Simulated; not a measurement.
# LiAu (Pm-3m): Grüneisen parameters

Aim: how the phonons of LiAu (Pm-3m) shift with volume, and the thermal expansion that follows.

Method: DFT PBEsol, scalar-relativistic, plane waves, PAW.

Most raw output is cut from this account.

### Step 1. Starting point

Symmetry: Pm-3m, No. 221, cubic system. The conventional cell has a = 3.058 Å, b = 3.058 Å, c = 3.058 Å, α = 90.00°, β = 90.00°, γ = 90.00°. Nearest to Li lie 8 Au at 2.65 Å. Au has 8 Li at 2.65 Å nearest. Farther neighbours are not listed.

### Step 2. Response at finite wavevector

The cell comes from relaxations at this level that are not shown. Stability and thermal properties need the whole zone. Linear response on a 4×4×4 q mesh gives force constants as far as a supercell of that size would.

input.yaml reads:

```yaml
crystal:
  lattice:
    - [3.0576134474, 0.0, 0.0]
    - [0.0, 3.0576134474, 0.0]
    - [0.0, 0.0, 3.0576134474]
  atoms:
    - { symbol: Li, position: [0.0, 0.0, 0.0] }
    - { symbol: Au, position: [0.5, 0.5, 0.5] }
kpoints:
  mp_grid: { grid: [12, 12, 12] }
hamiltonian:
  xc: pbesol
scf:
  occupations: { method: methfessel_paxton, width: 0.15 }
output:
  eigenvalues: true
phonons:
  method: dfpt
  qmesh: [4, 4, 4]
  temperatures: { t_max: 1000, t_step: 50 }
  qpath:
    path:
      - [[0.0, 0.0, 0.0], [0.0, 0.5, 0.0], [0.5, 0.5, 0.0], [0.0, 0.0, 0.0], [0.5, 0.5, 0.5], [0.0, 0.5, 0.0]]
      - [[0.5, 0.5, 0.5], [0.5, 0.5, 0.0]]
    npoints: 10
```

Launch:

```
> dft run input.yaml --threads 4 --pin off --max-ram 7168MiB --backend cpu --events-out ev --progress --plain --runs-dir out
```

Elapsed: 7.6 min, on 4 threads of Arm Neoverse N1, shared host; peak memory 1.2 GiB.

This step gave:

```yaml
volume_per_atom: 14.29 Å³
gap_on_the_k_mesh: 0 eV
sum_rule_residual_before_enforcement: 1.60e-4 eV/Å²
lowest_frequency_on_the_path: -3.135 cm⁻¹
point_group: m-3m
highest_frequency_on_the_path_or_at_a_solved_wavevector: 435.4 cm⁻¹
highest_optical_mode_at_the_zone_centre_no_lo_to_term: 358.4 cm⁻¹
lowest_optical_zone_centre_mode: 358.4 cm⁻¹
lowest_mode_on_the_q_mesh_acoustic_modes_at_gamma_apart: 25.57 cm⁻¹
```

Frequencies (cm⁻¹) solved at each irreducible wavevector; negative means imaginary. Frequencies by wavevector, by row:

```tsv
q in reciprocal lattice units	star	mode 1	mode 2	mode 3	mode 4	mode 5	mode 6
0 0 0	1	0	0	0	358.4	358.4	358.4
0 0 0.25	6	51.1	51.1	61.7	359	359	390.4
0 0 -0.5	3	74.5	74.5	89.7	360.9	360.9	435.4
0 0.25 0.25	12	25.6	64.2	75.8	353.5	369.5	390.8
0 0.25 -0.5	12	57.5	69.5	78.7	354.1	373	401
0 -0.5 -0.5	3	50.1	50.1	84	328.2	383	383
0.25 0.25 0.25	8	56.8	56.8	75.7	376.8	378.6	378.6
0.25 0.25 -0.5	12	64.8	70.7	72.1	369.3	387.2	396.4
0.25 -0.5 -0.5	6	73	73	79.1	382.1	400.1	400.1
-0.5 -0.5 -0.5	1	84.4	84.4	84.4	414.2	414.2	414.2
```

Symmetry leaves 10 wavevectors to solve. The lowest mode among them, the acoustic zeros apart, lies at q = (0, 0.25, 0.25) and is real, 25.6 cm⁻¹.

### Step 3. Relaxing at another volume, volume ratio 0.97

The volume is scaled by 0.97 and held; symmetry leaves nothing to relax, so this is a single point. The modes can then be followed against volume.

input.yaml, the sections that differ from step 2:

```yaml
crystal:
  lattice:
    - [3.0267263514, 0.0, 0.0]
    - [0.0, 3.0267263514, 0.0]
    - [0.0, 0.0, 3.0267263514]
  atoms:
    - { symbol: Li, position: [0.0, 0.0, 0.0] }
    - { symbol: Au, position: [0.5, 0.5, 0.5] }
output:
  forces: true
  stress: true
  eigenvalues: true
# kpoints, hamiltonian, scf: as in step 2
# phonons: removed
```

It took 1.9 s on 4 threads; peak memory 0.31 GiB; 3.5 s of CPU time.

Numbers from this step:

```yaml
pressure: 2.341 GPa
volume_per_atom: 13.86 Å³
```

The run ends at a pressure of 2.34 GPa.

### Step 4. Phonons at the other volume, volume ratio 0.97

The phonons are repeated at this volume on the same k and q meshes.

input.yaml, the sections that differ from step 3:

```yaml
output:
  eigenvalues: true
phonons:
  method: dfpt
  qmesh: [4, 4, 4]
  temperatures: { t_max: 1000, t_step: 50 }
  qpath:
    path:
      - [[0.0, 0.0, 0.0], [0.0, 0.5, 0.0], [0.5, 0.5, 0.0], [0.0, 0.0, 0.0], [0.5, 0.5, 0.5], [0.0, 0.5, 0.0]]
      - [[0.5, 0.5, 0.5], [0.5, 0.5, 0.0]]
    npoints: 10
# crystal, kpoints, hamiltonian, scf: as in step 3
```

The job ended after 7.2 min (4 threads; peak memory 1.2 GiB; 21 min of CPU time).

Numbers from this step:

```yaml
sum_rule_residual_before_enforcement: 1.34e-4 eV/Å²
lowest_frequency_on_the_path: 0 cm⁻¹
highest_frequency_on_the_path_or_at_a_solved_wavevector: 449.0 cm⁻¹
highest_optical_mode_at_the_zone_centre_no_lo_to_term: 377.2 cm⁻¹
lowest_optical_zone_centre_mode: 377.2 cm⁻¹
lowest_mode_on_the_q_mesh_acoustic_modes_at_gamma_apart: 31.26 cm⁻¹
```

Frequencies (cm⁻¹) solved at each irreducible wavevector; negative means imaginary. Frequencies by wavevector, by row:

```tsv
q in reciprocal lattice units	star	mode 1	mode 2	mode 3	mode 4	mode 5	mode 6
0 0 0	1	0	0	0	377.2	377.2	377.2
0 0 0.25	6	53.3	53.3	67.6	377.4	377.4	408.1
0 0 -0.5	3	77.9	77.9	97.8	378.5	378.5	449
0 0.25 0.25	12	31.3	66.5	81.7	371.3	388.2	408.2
0 0.25 -0.5	12	62.1	77.2	81.8	371.7	391.5	419.2
0 -0.5 -0.5	3	56.6	56.6	86.8	345.2	401.7	401.7
0.25 0.25 0.25	8	62	62	81	394.9	396.9	396.9
0.25 0.25 -0.5	12	69.4	77.8	78.1	387.8	405	414.8
0.25 -0.5 -0.5	6	80.5	80.5	84.9	400	418.7	418.7
-0.5 -0.5 -0.5	1	92.4	92.4	92.4	432.3	432.3	432.3
```

The highest optical mode at the zone centre (no LO-TO term) is 377.2 cm⁻¹, +18.8 cm⁻¹ against the base run.

### Step 5. Relaxing at another volume, volume ratio 1.03

The volume is scaled by 1.03 and held; symmetry leaves nothing to relax, so this is a single point. The modes can then be followed against volume.

input.yaml, the sections that differ from step 4:

```yaml
crystal:
  lattice:
    - [3.0878888168, 0.0, 0.0]
    - [0.0, 3.0878888168, 0.0]
    - [0.0, 0.0, 3.0878888168]
  atoms:
    - { symbol: Li, position: [0.0, 0.0, 0.0] }
    - { symbol: Au, position: [0.5, 0.5, 0.5] }
output:
  forces: true
  stress: true
  eigenvalues: true
# kpoints, hamiltonian, scf: as in step 4
# phonons: removed
```

Elapsed: 2.4 s, on 4 threads; peak memory 0.31 GiB; 4 s of CPU time.

This step gave:

- pressure: -1.938 GPa
- volume per atom: 14.72 Å³

The run ends at a pressure of -1.94 GPa.

### Step 6. Phonons at the other volume, volume ratio 1.03

input.yaml, the sections that differ from step 5:

```yaml
output:
  eigenvalues: true
phonons:
  method: dfpt
  qmesh: [4, 4, 4]
  temperatures: { t_max: 1000, t_step: 50 }
  qpath:
    path:
      - [[0.0, 0.0, 0.0], [0.0, 0.5, 0.0], [0.5, 0.5, 0.0], [0.0, 0.0, 0.0], [0.5, 0.5, 0.5], [0.0, 0.5, 0.0]]
      - [[0.5, 0.5, 0.5], [0.5, 0.5, 0.0]]
    npoints: 10
# crystal, kpoints, hamiltonian, scf: as in step 5
```

Elapsed: 7.4 min, on 4 threads; peak memory 1.3 GiB.

Numbers from this step:

- sum-rule residual before enforcement: 1.82e-4 eV/Å²
- lowest frequency on the path: -5.032 cm⁻¹
- highest frequency on the path or at a solved wavevector: 418.8 cm⁻¹
- highest optical mode at the zone centre (no LO-TO term): 340.6 cm⁻¹
- lowest optical zone-centre mode: 340.6 cm⁻¹
- lowest mode on the q mesh (acoustic modes at Γ apart): 19.67 cm⁻¹

Frequencies (cm⁻¹) solved at each irreducible wavevector; negative means imaginary. Frequencies by wavevector, by row:

```tsv
q in reciprocal lattice units	star	mode 1	mode 2	mode 3	mode 4	mode 5	mode 6
0 0 0	1	0	0	0	340.6	340.6	340.6
0 0 0.25	6	49.1	49.1	56.2	341.5	341.5	374.1
0 0 -0.5	3	71.3	71.3	81.8	344.2	344.2	418.8
0 0.25 0.25	12	19.7	61.9	70	336.5	351.7	374.1
0 0.25 -0.5	12	52.9	62.4	75.6	337.2	355.5	383.9
0 -0.5 -0.5	3	43.8	43.8	81.3	312.3	365.2	365.2
0.25 0.25 0.25	8	51.9	51.9	70.7	359.6	361.3	361.3
0.25 0.25 -0.5	12	60.5	63.6	66.3	351.7	370.3	378.9
0.25 -0.5 -0.5	6	65.8	65.8	73.3	364.9	382.4	382.4
-0.5 -0.5 -0.5	1	76.5	76.5	76.5	397.1	397.1	397.1
```

The highest optical mode at the zone centre (no LO-TO term) is 340.6 cm⁻¹, -17.9 cm⁻¹ against the base run.

### Step 7. Grüneisen parameters

The Grüneisen parameter of a mode is minus the logarithmic change of its frequency with volume, −d ln ω / d ln V; weighted by heat capacity it gives the expansion.

This step gave:

* bulk modulus: 71.3 GPa

The phonon branches at the labelled points (cm⁻¹):

```tsv
point	branch 1	branch 2	branch 3	branch 4	branch 5	branch 6
Γ	0	0	0	358	358	358
halfway	51	51	62	359	359	390
X	74	74	90	361	361	435
halfway	58	70	79	354	373	401
M	50	50	84	328	383	383
halfway	26	64	76	354	370	391
Γ	0	0	0	358	358	358
halfway	57	57	76	377	379	379
R	84	84	84	414	414	414
halfway	65	71	72	369	387	396
X	74	74	90	361	361	435
jump to R	84	84	84	414	414	414
halfway	73	73	79	382	400	400
M	50	50	84	328	383	383
```

The same for volume x 0.97:

```tsv
point	branch 1	branch 2	branch 3	branch 4	branch 5	branch 6
Γ	0	0	0	377	377	377
X	78	78	98	378	378	449
M	57	57	87	345	402	402
Γ	0	0	0	377	377	377
R	92	92	92	432	432	432
X	78	78	98	378	378	449
R	92	92	92	432	432	432
M	57	57	87	345	402	402
```

The same for volume x 1.03:

```tsv
point	branch 1	branch 2	branch 3	branch 4	branch 5	branch 6
Γ	0	0	0	340	340	340
X	71	71	82	344	344	419
M	44	44	81	312	365	365
Γ	0	0	0	340	340	340
R	77	77	77	397	397	397
X	71	71	82	344	344	419
R	77	77	77	397	397	397
M	44	44	81	312	365	365
```

### Step 8. Outcome

* bulk modulus: 71.3 GPa

What this shows: No expansion is given, because modes are imaginary at one volume or more. The highest optical mode at Γ goes from 377 to 341 cm⁻¹ as the cell grows, a Grüneisen parameter of 1.70. Branches are matched by rank, so values near crossings are rough. With no gap, or one that is small against the smearing, the frequencies hang on the k mesh and the smearing, most of all near Kohn anomalies. Spin-orbit coupling is left out, which can matter for the heavy elements here. A phonon run warned that its eigensolver left some bands unconverged in a pass.

[Logs are printed without paths, hosts, clocks, repeated set-up lines and the standing remarks that a program may print on its own settings, such as how far it seeks lower states.]

[Hosts, paths, dates, database ids (printed as entryN), source tags and the programs' standing remarks are cut or masked in the printed files.]
